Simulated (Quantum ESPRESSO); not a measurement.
# Calculated records

```xyz
3
Lattice="-2.512 0.000 2.512 0.000 2.512 2.512 -2.512 2.512 0.000" Properties=species:S:1:pos:R:3 pbc="T T T" subject="ZrO2 (Cubic zirconia): modes at Γ and the response to a field" method="DFT LDA, scalar-relativistic, plane waves, JTH PAW pseudopotentials" program="Quantum ESPRESSO 7.5" settings_of_one_run="cutoff 60 Ry, 8×8×8 k-mesh, fixed occupations, response threshold 1.00e-18, field response on, q point (0, 0, 0)" notes="The database entry behind the starting cell differs from later determinations by our own check (about 0.5 % short). These are harmonic frequencies at zero temperature: anharmonic shifts and linewidths and thermal expansion are left out." space_group_after_relaxation="Fm-3m" volume_per_atom="10.6 Å³" gap_on_the_k_mesh="3.34 eV" highest_optical_zone_centre_mode_no_lo_to_term="581.3 cm⁻¹" lowest_optical_zone_centre_mode="265.5 cm⁻¹" highest_mode_moved_by_the_lo_to_term="664.6 cm⁻¹" mean_high_frequency_dielectric_constant="5.80" largest_born_charge_in_size_third_of_the_trace="5.74 e" mean_static_dielectric_constant="36.4" imaginary_optical_modes_at_the_zone_centre_no_q_mesh_in_this_session="none"
Zr    0.000    0.000    0.000
O    -3.768    3.768    3.768
O    -1.256    1.256    1.256
```

Measured cost of this study's runs, whether or not they are used above (LDA, ZrO2, 3 atoms), on shared hosts:

| program | run | k-mesh | cutoff | hardware | runs | wall time |
| --- | --- | --- | --- | --- | --- | --- |
| Quantum ESPRESSO's pw.x | SCF | 6×6×6 | 60 Ry | 4 MPI ranks of Arm Neoverse V2 | 1 | 3.7 s |
| Quantum ESPRESSO's pw.x | cell relaxation | 8×8×8 | 72 Ry | 4 MPI ranks of Arm Neoverse V2 | 1 | 52 s |
| Quantum ESPRESSO's pw.x | SCF | 8×8×8 | 60 Ry | 4 MPI ranks of Arm Neoverse V2 | 5 | 7.5 to 9.8 s each |
| Quantum ESPRESSO's ph.x | phonons by linear response | 8×8×8 | 60 Ry | 4 MPI ranks of Arm Neoverse V2 | 5 | 1.9 to 2.1 min each |
| Quantum ESPRESSO's dynmat.x | zone-centre modes, IR and Raman | 8×8×8 | 60 Ry | 1 thread of Arm Neoverse V2 | 2 | 0.45 s each |

Each time is that of one step. Some steps read the files of earlier runs, which need not all be listed here.

[Host names and launcher messages were left out of these logs when they were recorded.]

[Logs are printed without paths, hosts, clocks, repeated set-up lines and the standing remarks that a program may print on its own settings, such as how far it seeks lower states.]

[Hosts, paths, dates, database ids (printed as entryN), source tags and the programs' standing remarks are cut or masked in the printed files.]
